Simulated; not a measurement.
# TaAlO4 (C2/m):H_i (+1), local modes and isotope shifts

Aim: the vibrational modes that H_i brings to TaAlO4 (C2/m) at charge +1. Model: a cell of 144 host atoms with 1 H put in, relaxed beforehand.

Main program and level: unnamed code; plane-wave PAW DFT, LDA; finite-displacement force constants among the atoms nearest to a defect, the others at rest.

### Step 1. Set-up

The cell holds 145 atoms: 24 Ta, 24 Al, 96 O and 1 H. Its edges and angles: a = 11.250 Å, b = 12.622 Å, c = 12.806 Å, α = 106.9°, β = 90.0°, γ = 107.3°. It derives from TaAlO4 (space group C2/m). Nearest the centre at fractional (0.479, 0.438, 0.393): O53 at 0.91 Å, H145 at 1.53 Å, Ta49 at 2.03 Å, Ta1 at 2.03 Å, O80 at 2.36 Å, O128 at 2.36 Å, O58 at 2.66 Å, O10 at 2.66 Å. The cell carries charge +1.

The cell's shortest repeat is 11.2 Å.

### Step 2. Vibrational modes, charge +1

Forces under small displacements give the force constants. A mode that lives on the defect needs only the atoms around it, at up to six displacements each.

The 5 atoms nearest to the defect's light atom are displaced in turn, the others stay at rest.

Input file phon.qp1/input.yaml:

```yaml
crystal:
  lattice:
    - [0.0, -11.24972198, 0.0]
    - [-12.05177286, 3.74990733, -0.00203299]
    - [3.90277822, 0.0, -12.1971294]
  atoms:
    - { symbol: Ta, position: [0.29020566874, 0.39470559497, 0.38167923324] }
    - { symbol: Ta, position: [0.03522701731, 0.10609774663, 0.11455277369] }
    - { symbol: Al, position: [0.26663088678, 0.29842472988, 0.08696475933] }
[... 1 atom line left out ...]
    - { symbol: O, position: [0.11778296726, 0.35883090304, 0.39841854208] }
[... 4 atom lines left out ...]
    - { symbol: O, position: [0.29172302757, 0.35715675947, 0.235916852] }
[... 1 atom line left out ...]
    - { symbol: O, position: [0.24766670781, 0.2392751431, 0.42658180271] }
[... 2 atom lines left out ...]
    - { symbol: Al, position: [0.2648489686, 0.29865347121, 0.58923629029] }
[... 3 atom lines left out ...]
    - { symbol: O, position: [0.31900313059, 0.4421311075, 0.56536169957] }
[... 29 atom lines left out ...]
    - { symbol: Ta, position: [0.63954304077, 0.39479572625, 0.3816758839] }
    - { symbol: Ta, position: [0.36891877757, 0.10691203071, 0.11475478136] }
    - { symbol: Al, position: [0.59888376894, 0.29839424234, 0.08693316507] }
    - { symbol: Al, position: [0.39846676835, 0.19540292088, 0.4092657061] }
    - { symbol: O, position: [0.45816494365, 0.3745793497, 0.41692692895] }
[... 1 atom line left out ...]
    - { symbol: O, position: [0.64731353614, 0.44189817167, 0.06607883524] }
[... 1 atom line left out ...]
    - { symbol: O, position: [0.38365572226, 0.15110559312, 0.26361506623] }
    - { symbol: O, position: [0.61295771436, 0.35711146061, 0.23589111805] }
    - { symbol: O, position: [0.42077680635, 0.26242857342, 0.06889762149] }
    - { symbol: O, position: [0.57840746262, 0.23923380538, 0.42654021414] }
[... 2 atom lines left out ...]
    - { symbol: Al, position: [0.60084601192, 0.29863914376, 0.58919192765] }
[... 3 atom lines left out ...]
    - { symbol: O, position: [0.64236121092, 0.44213162284, 0.56527367095] }
[... 3 atom lines left out ...]
    - { symbol: O, position: [0.42105697434, 0.26320990108, 0.56818320337] }
[... 4 atom lines left out ...]
    - { symbol: Al, position: [0.40009544691, 0.70074726229, 0.40921560339] }
[... 3 atom lines left out ...]
    - { symbol: O, position: [0.34806171984, 0.55724940994, 0.43123467506] }
    - { symbol: O, position: [0.38022213468, 0.64104665617, 0.26230716008] }
[... 2 atom lines left out ...]
    - { symbol: O, position: [0.57886214981, 0.73635346738, 0.4284790749] }
[... 1 atom line left out ...]
    - { symbol: Ta, position: [0.36869349265, 0.60752991089, 0.61632561013] }
    - { symbol: Al, position: [0.59967380551, 0.79906664306, 0.58866569748] }
[... 2 atom lines left out ...]
    - { symbol: O, position: [0.54628851532, 0.63901179873, 0.59807993347] }
[... 4 atom lines left out ...]
    - { symbol: O, position: [0.42059254553, 0.76183171077, 0.57032098619] }
[... 5 atom lines left out ...]
    - { symbol: O, position: [0.78792285851, 0.35870158405, 0.39835042182] }
[... 22 atom lines left out ...]
    - { symbol: Al, position: [0.73411996908, 0.70103531203, 0.40919715381] }
[... 3 atom lines left out ...]
    - { symbol: O, position: [0.6902400599, 0.55734368834, 0.43114749122] }
    - { symbol: O, position: [0.71380052312, 0.64122522971, 0.26229231606] }
[... 4 atom lines left out ...]
    - { symbol: Ta, position: [0.70297825473, 0.60756416318, 0.61624775402] }
[... 8 atom lines left out ...]
    - { symbol: O, position: [0.75389880967, 0.76195855428, 0.57041243457] }
[... 1 atom line left out ...]
    - { symbol: H, position: [0.46851666559, 0.4056162617, 0.49917762819] }
  host:
    repeats: [3, 2, 2]
    atoms:
      - { symbol: Ta, position: [0.89406286, 0.78812572, 0.76801981] }
      - { symbol: Ta, position: [0.10593714, 0.21187428, 0.23198019] }
      # ... 10 more atoms of the perfect host
total_charge: 1
basis:
  ecutwfc: 420
  xc_grid: 2
hamiltonian:
  xc: lda
kpoints:
  mp_grid: { grid: [1, 1, 1] }
scf:
  occupations: { method: fermi_dirac, width: 0.01 }
  max_iter: 60
output: {}
checkpoint:
  read: "../qp1.relax_smeared.run"
  write: "../phon.qp1.run"
  compress: false
  write_wavefunctions: false
  write_every: 100000
phonons:
  supercell: [1, 1, 1]
  displaced_sites: [18, 52, 66, 70, 144]
```

Launch:

```bash
> dft run input.yaml --threads 4 --pin off --max-ram 15073MiB --backend cpu --events-out ev --progress --plain --runs-dir out
```

Numbers of over 12 decimals in the logs are rounded to 6 here.

Output:

```text
[... repeated set-up lines and file paths are left out, and long positions are rounded to six places ...]
Engine: dft, aarch64-unknown-linux-gnu
Pseudopotentials: kind: paw
Pseudopotential: Ta, paw, valence charge 13, recommended cutoff 420 eV (normal), Ta.paw
Pseudopotential: Al, paw, valence charge 3, recommended cutoff 420 eV (normal), Al.paw
Pseudopotential: O, paw, valence charge 6, recommended cutoff 420 eV (normal), O.paw
Pseudopotential: H, paw, valence charge 1, recommended cutoff 420 eV (normal), H.paw
Functional definition: SPW92
  exchange = slater_x
  correlation = pw_c
Crystal: 145 atoms, lattice volume = 1653.765 Å³
Basis set: ecut = 420 eV, 32329 PW (Γ), exchange–correlation on 160×180×180 points (8 copies of the dense FFT grid, shifted against one another)
Bands: 625, of which v1, the nominal top of the filled ones, is band 480 counted from 1 (479 counted from 0)
Symmetry: 1 space group operations
k-points: 1
Non-local potential: Ta, projectors of the file, l = 0: 3, l = 1: 2, l = 2: 2, l = 3: 1
Non-local potential: Al, projectors of the file, l = 0: 2, l = 1: 2, l = 2: 1
Non-local potential: O, projectors of the file, l = 0: 2, l = 1: 2, l = 2: 1
Non-local potential: H, projectors of the file, l = 0: 2, l = 1: 1
PAW form: soft (Blöchl's): semilocal exchange-correlation on the pseudo side does not see the compensation charge
PAW frozen core: Ta, regenerated for the run's functional, and the local potential with it (the file was generated under x = pbe(κ = 0.804, μ = 0.219515), c = pbe(β = 0.066725))
PAW frozen core: Al, regenerated for the run's functional, and the local potential with it (the file was generated under x = pbe(κ = 0.804, μ = 0.219515), c = pbe(β = 0.066725))
PAW frozen core: O, regenerated for the run's functional, and the local potential with it (the file was generated under x = pbe(κ = 0.804, μ = 0.219515), c = pbe(β = 0.066725))
PAW one-centre angular grid: Ta, 590 points (default); XC on 64 Gauss nodes
PAW one-centre angular grid: Al, 110 points (default); XC on 64 Gauss nodes
PAW one-centre angular grid: O, 110 points (default); XC on 64 Gauss nodes
PAW one-centre angular grid: H, 110 points (default); XC on 64 Gauss nodes
Initial density: read from a saved state, or passed on in memory by an earlier SCF of this step, an earlier step, the calling program or the single point that the run made first
Initial wavefunctions: those read from a saved state, or passed on in memory by an earlier step or the calling program
Functional: x = slater, c = lda
iter 1 solved again at ethr=5.37e-12 eV; its pass at ethr=3.10e-3 eV (dr2=5.16e-8 eV) is discarded
SCF iter   1: F=—  HF=-298214.108662 eV  |F-HF|=—  |Δ(HF+E_count)|=         —  Δρ=1.79e-6  dr2=5.16e-8  ethr=5.37e-12  ⟨swp⟩=2.0  Hψ=1738  notcnv=0
preconditioner: auto → Resta (q_TF=auto, 2.492 Å⁻¹)  ε∞=4.6  [insulator: Δε(μ)=4.065 eV  Ē_g=13.273 eV  σ=0.010 eV  W_gap=1.00  n_scr=430 (ndim 8)  ℏωp=25.3 eV  f_vac=0.091  D(μ)=0.00/eV (n_scr^D=0)  ε∞_Penn≈4.6]
SCF iter   2: F=—  HF=-298214.108662 eV  |F-HF|=—  |Δ(HF+E_count)|=   9.37e-9  Δρ=6.73e-7  dr2=1.11e-8  ethr=5.37e-12  ⟨swp⟩=2.0  Hψ=979  notcnv=0
SCF iter   3: F=—  HF=-298214.108662 eV  |F-HF|=—  |Δ(HF+E_count)|=   1.28e-9  Δρ=3.69e-7  dr2=4.58e-9  ethr=1.16e-12  ⟨swp⟩=2.0  Hψ=696  notcnv=0
SCF iter   4: F=—  HF=-298214.108662 eV  |F-HF|=—  |Δ(HF+E_count)|=  1.16e-10  Δρ=3.75e-7  dr2=2.55e-9  ethr=1.00e-12  ⟨swp⟩=2.0  Hψ=934  notcnv=0
SCF iter   5: F=—  HF=-298214.108662 eV  |F-HF|=—  |Δ(HF+E_count)|=  4.66e-10  Δρ=7.90e-8  dr2=1.23e-10  ethr=1.00e-12  ⟨swp⟩=1.0  Hψ=625  notcnv=0
SCF iter   6: F=-298214.108662 eV  HF=-298214.108662 eV  |F-HF|=1.16e-10  |Δ(HF+E_count)|=  1.16e-10  Δρ=4.05e-8  dr2=2.52e-11  ethr=1.00e-12  ⟨swp⟩=4.0  Hψ=1838  notcnv=0
SCF 1 converged in 6 iterations: F = -298214.108662 eV  dr2 = 2.52e-11
[...]
SCF 7 converged in 5 iterations: F = -298214.108624 eV  dr2 = 1.24e-12
[...]
SCF 8 converged in 9 iterations: F = -298214.108620 eV  dr2 = 5.01e-12
[...]
SCF 9 converged in 4 iterations: F = -298214.108618 eV  dr2 = 5.22e-12
[...]
SCF 10 converged in 9 iterations: F = -298214.108601 eV  dr2 = 1.50e-12
[...]
SCF 11 converged in 4 iterations: F = -298214.108600 eV  dr2 = 2.88e-12
[...]
SCF 12 converged in 9 iterations: F = -298214.108622 eV  dr2 = 4.77e-12
[...]
SCF 13 converged in 4 iterations: F = -298214.108622 eV  dr2 = 5.36e-12
[...]
SCF 14 converged in 9 iterations: F = -298214.108641 eV  dr2 = 3.38e-12
[...]
SCF 27 converged in 4 iterations: F = -298214.108557 eV  dr2 = 3.89e-12
[...]
SCF 28 converged in 9 iterations: F = -298214.108650 eV  dr2 = 2.36e-12
[...]
SCF 29 converged in 5 iterations: F = -298214.108643 eV  dr2 = 1.46e-12
[...]
SCF 30 converged in 10 iterations: F = -298214.108623 eV  dr2 = 3.36e-12
[...]
SCF 31 converged in 5 iterations: F = -298214.108623 eV  dr2 = 1.31e-12
SCF converged after 6 iterations
Free energy (F): -298214.108662 eV
Harris-Foulkes:  -298214.108662 eV  (|F-HF|=1.16e-10)
Internal energy: -298214.108662 eV  (E = F + TS)
E sigma→0 (E₀):  -298214.108662 eV
Fermi energy:    8.660180 eV
--- Per-component energies (eV) ---
  E_band       = -6333.965679
  E_kinetic    = 26272.137943
  E_local      = -65618.929013  (includes V_loc(G=0)·N_el)
  E_nonlocal   = 5541.341297
  E_hartree    = 24295.017683
  E_xc         = -13135.554310
  E_vxc        = -14586.821521  (∫ρ·V_xc dr)
  E_paw        = -220397.636806  (= ΣΔE_a)
  E_vpaw       = -6531.975945  (= ΣTr[D̂ρ^β])
  E_aug_tail   = 0.246222  (compensation charges beyond the density's cutoff)
  E_ewald      = -55187.587004
  E_core_change = 16.855326  (= ΣΔE_core)
  E_smearing   = -0.000000  (= −TS)
  E_closure    = 0.000000  (closes the sum)
  E_deformation_potential = 16.534490  (in the stress; not in F)
  Σ components = -298214.108662   (vs F -298214.108662, Δ=0.00e0)
--- Forces (eV/Å), atoms counted from 1 ---
  atom   1  Ta     0.00157880    -0.00080914    -0.00068819
  atom   2  Ta    -0.00049411    -0.00039459     0.00002853
  [... 7 atoms left out ...]
  atom  10  O      0.00034337     0.00018712     0.00005683
  [... 8 atoms left out ...]
  atom  19  O     -0.00132218    -0.00014814    -0.00026847
  [... 29 atoms left out ...]
  atom  49  Ta     0.00050520     0.00096455     0.00043484
  [... 3 atoms left out ...]
  atom  53  O      0.00143350    -0.00003036     0.00243271
  [... 4 atoms left out ...]
  atom  58  O      0.00018150     0.00000620    -0.00000451
  [... 8 atoms left out ...]
  atom  67  O     -0.00048498     0.00148446     0.00003592
  [... 12 atoms left out ...]
  atom  80  O      0.00052018    -0.00012662    -0.00019571
  [... 47 atoms left out ...]
  atom 128  O      0.00029126    -0.00010798    -0.00060319
  [... 16 atoms left out ...]
  atom 145  H      0.00041633    -0.00060688    -0.00017102
  max |Σ_I F_I| component: 1.82e-6 eV/Å
--- Band table (eV) ---
  k-point 0: bands = ["-60.3659", "-60.3636", "-60.1753", "-60.1549", [... 617 left out ...] "17.0563", "17.0638", "17.0950", "17.2641"]
--- Phonons: 30 displaced members + reference (amplitude 0.0025 Å, Σ member SCF iterations 208) ---
  symmetry images taken by strict's conditions (phonons.symmetry_images: auto; settled by no image being taken that strict refuses)
  force constants formed among 5 of 145 sites (O 18, O 52, O 66, O 70, H 144); the other 140 at rest. The modes move the named sites alone.
  the frequencies, the zero-point energy and the sums are of the block with the acoustic sum rule laid on its rows. Row sums over every site: 4.0e-4 eV/Å² at the most
  transpose residual: 1.5e-4 eV/Å²
  largest component of a force at the reference: 2.4e-3 eV/Å on a named site, 5.2e-3 eV/Å on a site at rest
  frequencies among the named sites at Γ of the cell (cm⁻¹): 256.34 262.88 314.47 376.01 439.06 454.29 474.75 494.26 574.72 670.59 748.12 755.66 825.89 941.30 3191.29
  unstable modes among the named sites: 0
  frequencies as built, with no sum rule (cm⁻¹): 256.34 262.88 314.47 376.01 439.06 454.29 474.75 494.26 574.72 670.59 748.12 755.66 825.89 941.30 3191.29
  zero-point energy: 0.668251 eV/cell   skipped modes (ω ≤ 0): 0
  not written: the harmonic force-constant file, the file of eigenvectors (these modes' are written with the force constants), the density of states and the dispersion, which are of every site
```

The job ended after 12 min (4 threads of Arm Neoverse V2, shared host; peak memory 2.9 GiB).

Frequencies (cm⁻¹): 256, 263, 314, 376, 439, 454, 475, 494, 575, 671, 748, 756, 826, 941, 3191.

The highest modes, neighbours within 0.3 cm⁻¹ together, with the atoms that hold the largest share of the mass-weighted motion:

```csv
mode (cm⁻¹),modes,mostly on,share
3191,1,H145,0.95
941,1,H145,0.75
826,1,H145,0.67
756,1,2 O atoms,0.74
748,1,2 O atoms,0.92
671,1,O53,0.79
575,1,O71,0.98
494,1,4 O atoms,0.97
475,1,O71,0.79
454,1,4 O atoms,0.99
439,1,2 O atoms,0.98
376,1,4 O atoms,0.96
```

Displacements in the mode at 3191 cm⁻¹, the longest set to 1:

```csv
atom,x,y,z
H145,0.06,0.00,1.00
O53,0.00,0.00,-0.06
```

The same force constants with one atom's mass changed (harmonic; one of equivalent atoms and modes; a selection: the three modes with most weight on each atom were tried, and rows pass where the shift fits the atom's share). 0.113 u is the muon, whose zero-point motion makes the harmonic value poor.

```csv
atom,mass (u),new mass (u),mode (cm⁻¹),with the new mass (cm⁻¹),old over new
H145,1.008,0.113,3191,9287,0.344
H145,1.008,2.014,3191,2318,1.377
H145,1.008,2.014,941,801,1.175
H145,1.008,3.016,3191,1944,1.642
O53,15.999,17.999,671,639,1.049
O53,15.999,17.999,376,362,1.040
O53,15.999,17.999,314,301,1.044
```

### Step 3. Results

```yaml
atoms_displaced: 5
highest_modes: 3191, 941, 826, 756 cm⁻¹
highest_mode_lies_on: H145, share 0.95
```

What this shows: The highest mode among the displaced atoms lies at 3191 cm⁻¹, with a share of 0.95 on H145. More than 3 % above the host's highest zone-centre mode (1053 cm⁻¹, from a linear-response run of the host's unit cell, which may be at another functional or a lower cutoff, so it is good to some per cent) lie 3191 cm⁻¹ (H145). A mode above the host's spectrum can't spread into the crystal, and holding atoms can only lower the highest mode, so that one is local unless the host has higher modes off the zone centre. In the relaxed cell the nearest neighbours of H145 are O53 at 1.00 Å, O67 at 2.00 Å and O19 at 2.00 Å. Deuterium moves the 3191 cm⁻¹ mode to 2318 cm⁻¹, a ratio of 1.377 against √2 = 1.414 for a hydrogen on a fixed wall. These values are harmonic: anharmonicity lowers a free stretch of hydrogen by some per cent, and for hydrogen in a short hydrogen bond or a bridge it is much larger. Limits: harmonic modes at zero temperature, the far atoms held, one cell of 145 atoms sampled at the zone centre, and LDA's own bond lengths, which move frequencies by a few per cent.

[Logs are printed without paths, hosts, clocks, repeated set-up lines and the standing remarks that a program may print on its own settings, such as how far it seeks lower states.]

[Hosts, paths, dates, database ids (printed as entryN), source tags and the programs' standing remarks are cut or masked in the printed files.]

[For some hosts the program warned that the k-mesh of the response run may be too coarse for force constants and the static dielectric constant; such warnings are not shown here.]
